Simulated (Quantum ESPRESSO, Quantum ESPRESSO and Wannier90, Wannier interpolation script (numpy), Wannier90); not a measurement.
# Fe: Hall response under strain

Aim: follow the Hall conductivities of Fe as the cell is strained.

Main program and level: Quantum ESPRESSO and Wannier90; PBE, plane waves, spinors with spin–orbit coupling; Wannier interpolation.

The database entry behind the starting cell differs from later determinations by our own check (an axis about 0.7 % long against later determinations), so it need not match the best structure at ambient conditions.

## (1) The starting structure

Symmetry: Im-3m, No. 229, cubic system. Conventional cell: a = 2.886 Å, b = 2.886 Å, c = 2.886 Å, α = 90.00°, β = 90.00°, γ = 90.00°. Nearest to Fe lie 8 Fe at 2.50 Å.

As a file:

```cif
data_structure
_symmetry_space_group_name_H-M 'Im-3m'
_symmetry_Int_Tables_number 229
_cell_length_a 2.8860
_cell_length_b 2.8860
_cell_length_c 2.8860
_cell_angle_alpha 90.000
_cell_angle_beta 90.000
_cell_angle_gamma 90.000
_cell_volume 24.04
loop_
_atom_site_label
_atom_site_type_symbol
_atom_site_symmetry_multiplicity
_atom_site_Wyckoff_symbol
_atom_site_fract_x
_atom_site_fract_y
_atom_site_fract_z
_atom_site_occupancy
Fe1 Fe 2 a 0.00000 0.00000 0.00000 1
```

The cell is taken from the Crystallography Open Database. 

## (2) The state with spin–orbit coupling, Quantum ESPRESSO

Anomalous and spin Hall currents need spin–orbit coupling here, so the states are spinors from the start. The run fixes the density and the energy scale for the windows of the Wannier step. With the coupling on, the direction of the moments lowers the symmetry and decides which components may be finite.

Starting order: parallel moments, majority spin along (0.00, 0.00, 1.00).

Contents of scf.in:

```
&control
  calculation = 'scf', prefix = 'w', outdir = './tmp', pseudo_dir = './pseudo'
/
&system
  ibrav = 0, nat = 1, ntyp = 1
  ecutwfc = 77
  occupations = 'smearing', smearing = 'fd', degauss = 0.003675
  nbnd = 29
  noncolin = .true., lspinorb = .true.
  starting_magnetization(1) = 0.234, angle1(1) = 0.0000, angle2(1) = 0.0000
/
&electrons
  conv_thr = 1e-09, mixing_beta = 0.4, mixing_mode = 'plain', electron_maxstep = 100
/
CELL_PARAMETERS angstrom
 -1.44300000 1.44300000 1.44300000
 1.44300000 -1.44300000 1.44300000
 1.44300000 1.44300000 -1.44300000
ATOMIC_SPECIES
 Fe 1.0 Fe.upf
ATOMIC_POSITIONS crystal
 Fe 0.00000000 0.00000000 0.00000000
K_POINTS automatic
 10 10 10 0 0 0
```

The run is started by

```bash
> OMP_NUM_THREADS=1 mpirun -n 8 pw.x -nk 8 -in scf.in > scf.out
```

What it wrote:

```text
[excerpt: banner, timings and solver notes left out]
Program PWSCF v.7.5 starts
     bravais-lattice index     =            0
     lattice parameter (alat)  =       4.7231  a.u.
     unit-cell volume          =      81.1065 (a.u.)^3
     number of atoms/cell      =            1
     number of atomic types    =            1
     number of electrons       =        16.00
     number of Kohn-Sham states=           29
[...]
Called by *egterg:
     Called by h_psi:
                                        0.00s GPU  (     609 calls)
     General routines
     Parallel routines
=------------------------------------------------------------------------------=
   JOB DONE.
=------------------------------------------------------------------------------=
=------------------------------------------------------------------------------=
   JOB DONE.
=------------------------------------------------------------------------------=
[key lines of the parts left out:]
total magnetization       =     0.00     0.00     2.32 Bohr mag/cell
!    total energy              =    -250.64129163 Ry
the Fermi energy is    17.2707 ev
convergence has been achieved in  13 iterations
```

The job ended after 14 s (8 MPI ranks of Intel Xeon at 2.60GHz (Ice Lake), shared host).

Numbers from this step:

```yaml
fermi_energy: 17.27 eV
magnetization: 0, 0, 2.32 μB
absolute_magnetization: 2.5 μB
```

The run ends ferromagnetic, in the typed pattern.

## (3) States on the Wannier mesh

This interface needs every point of a uniform mesh, without symmetry, and many empty states for the outer window.

Contents of nscf.in:

```
&control
  calculation = 'nscf', prefix = 'w', outdir = './tmp', pseudo_dir = './pseudo', verbosity = 'low'
/
&system
  ibrav = 0, nat = 1, ntyp = 1
  ecutwfc = 77
  occupations = 'smearing', smearing = 'fd', degauss = 0.003675
  nbnd = 46
  noncolin = .true., lspinorb = .true.
  starting_magnetization(1) = 0.234, angle1(1) = 0.0000, angle2(1) = 0.0000
  nosym = .true., noinv = .true.
/
&electrons
  conv_thr = 1e-09, mixing_beta = 0.4, mixing_mode = 'plain', electron_maxstep = 100, diago_full_acc = .true.
/
CELL_PARAMETERS angstrom
 -1.44300000 1.44300000 1.44300000
 1.44300000 -1.44300000 1.44300000
 1.44300000 1.44300000 -1.44300000
ATOMIC_SPECIES
 Fe 1.0 Fe.upf
ATOMIC_POSITIONS crystal
 Fe 0.00000000 0.00000000 0.00000000
K_POINTS crystal
343
 0.0000000000 0.0000000000 0.0000000000 0.00291545
 0.0000000000 0.0000000000 0.1428571429 0.00291545
 0.0000000000 0.0000000000 0.2857142857 0.00291545
 ... (the rest of the uniform mesh)
```

The run is started by

```bash
> OMP_NUM_THREADS=1 mpirun -n 8 pw.x -nk 8 -in nscf.in > nscf.out
```

What it wrote:

```text
[excerpt: banner, timings and solver notes left out]
[banner, memory and clock lines left out]
     bravais-lattice index     =            0
     lattice parameter (alat)  =       4.7231  a.u.
     unit-cell volume          =      81.1065 (a.u.)^3
     number of atoms/cell      =            1
     number of atomic types    =            1
     number of electrons       =        16.00
     number of Kohn-Sham states=           46
     kinetic-energy cutoff     =      77.0000  Ry
     charge density cutoff     =     308.0000  Ry
[...]
new r_m :   0.4125 (alat units)  1.9483 (a.u.) for type    1
     The potential is recalculated from file :
     ./tmp/w.save/charge-density
     Starting wfcs are   20 randomized atomic wfcs +   26 random wfcs
     Band Structure Calculation
     End of band structure calculation
     Number of k-points >= 100: set verbosity='high' to print the bands.
     the Fermi energy is    17.2676 ev
     (compare with:    17.2707 eV, computed in scf)
     XML data file, pseudopotentials, collected wavefunctions
                                        0.00s GPU  (    1318 calls)
                                        0.00s GPU  (    1318 calls)
```

The job ended after 38 s (8 MPI ranks).

## (4) The interface to Wannier90

Overlaps between neighbouring points give spreads and the position operator; the spin matrices serve the spin current.

Contents of pw2wan.in:

```
&inputpp
  outdir = './tmp', prefix = 'w', seedname = 'w'
  write_mmn = .true., write_amn = .true., write_spn = .true., spn_formatted = .true.
/
```

The run is started by

```bash
> OMP_NUM_THREADS=1 mpirun -n 8 pw2wannier90.x -in pw2wan.in > pw2wannier90.out
```

What it wrote:

```text
[excerpt: banner, timings and solver notes left out]
[banner, memory and clock lines left out]
     Reading nscf_save data
     ./tmp/w.save/
     IMPORTANT: XC functional enforced from input :
     Exchange-correlation= PBE
                           (   1   4   3   4   0   0   0)
     Any further DFT definition will be discarded
     Please, verify this is what you really want
     Reading collected, re-writing distributed wavefunctions
      Spin CASE ( non-collinear )
  Wannier mode is: standalone
  -----------------
  *** Reading nnkp
  -----------------
[...]
0.000000    0.000000    0.000000  0  1  1    1.000000
    0.000000    0.000000    0.000000  1  1  1    1.000000
[... cut ...]
  AMN calculated
  ---------------
  *** Compute  M
  ---------------
  Number of local k points =      343
     341     342     343
  MMN calculated
  ------------------
  *** Compute  Spin
  ------------------
  Number of local k points =      343
     341     342     343
  SPIN calculated
  *** Orbital terms are not computed
  *** SHC terms are not computed
  ----------------
  *** Write bands
  ----------------
  *** Plot info is not printed
  *** Parity info is not printed
  ------------
  *** Stop pp
  ------------
     Internal routines:
     Internal routines:
```

Elapsed: 22 s, on 8 MPI ranks.

## (5) Wannier90

Wannier90 first disentangles the subspace, then fixes the gauge.

Contents of w.win:

```
num_wann = 18
num_bands = 38
exclude_bands = 1-8
dis_win_max = 67.33
dis_froz_max = 20.27
dis_num_iter = 200
dis_conv_tol = 1e-7
dis_mix_ratio = 0.8
num_iter = 200
conv_tol = 1e-6
conv_window = 4
num_print_cycles = 50
guiding_centres = true
spinors = true
spn_formatted = true
write_u_matrices = true
begin projections
f=0.000000,0.000000,0.000000:s;p;d
end projections
begin unit_cell_cart
ang
 -1.44300000 1.44300000 1.44300000
 1.44300000 -1.44300000 1.44300000
 1.44300000 1.44300000 -1.44300000
end unit_cell_cart
begin atoms_frac
Fe 0.00000000 0.00000000 0.00000000
end atoms_frac
mp_grid = 7 7 7
begin kpoints
 0.0000000000 0.0000000000 0.0000000000
 0.0000000000 0.0000000000 0.1428571429
 0.0000000000 0.0000000000 0.2857142857
 ... (the rest of the uniform mesh)
end kpoints
```

The run is started by

```bash
> OMP_NUM_THREADS=1 mpirun -n 8 wannier90.x w > wannier90.out
```

What it wrote:

```text
[excerpt: banners, tables of k-points and intermediate centres left out]
                                    SYSTEM
                                    ------
                              Lattice Vectors (Ang)
                    a_1    -1.443000   1.443000   1.443000
                    a_2     1.443000  -1.443000   1.443000
                    a_3     1.443000   1.443000  -1.443000
                   Unit Cell Volume:      12.01874  (Ang^3)
                        Reciprocal-Space Vectors (Ang^-1)
                    b_1    -0.000000   2.177126   2.177126
[...]
 All done: wannier90 exiting
```

This step gave:

* gauge-invariant spread: 10.09 Å²
* diagonal spread: 4.10e-5 Å²
* off-diagonal spread: 6.373 Å²
* total spread: 16.46 Å²

Interpolated by postw90 (geninterp) along a path through the zone, the model misses the run's bands near the Fermi energy by 7.1 meV r.m.s. (34 meV at most).

(Continued in part 2 of 3.)

[Logs and program files are shortened in this print: banners, set-up blocks, solver, clock and traceback lines can be left out without a mark of their own.]

[Logs are printed without paths, hosts, clocks, repeated set-up lines and the standing remarks that a program may print on its own settings, such as how far it seeks lower states.]

[Hosts, paths, dates, database ids (printed as entryN), source tags and the programs' standing remarks are cut or masked in the printed files.]

[Where a cell is said to come from a database of computed structures, the database is the Materials Project.]

[Lattice constants of own cells that a recipe calls measured were typed without a cited source.]
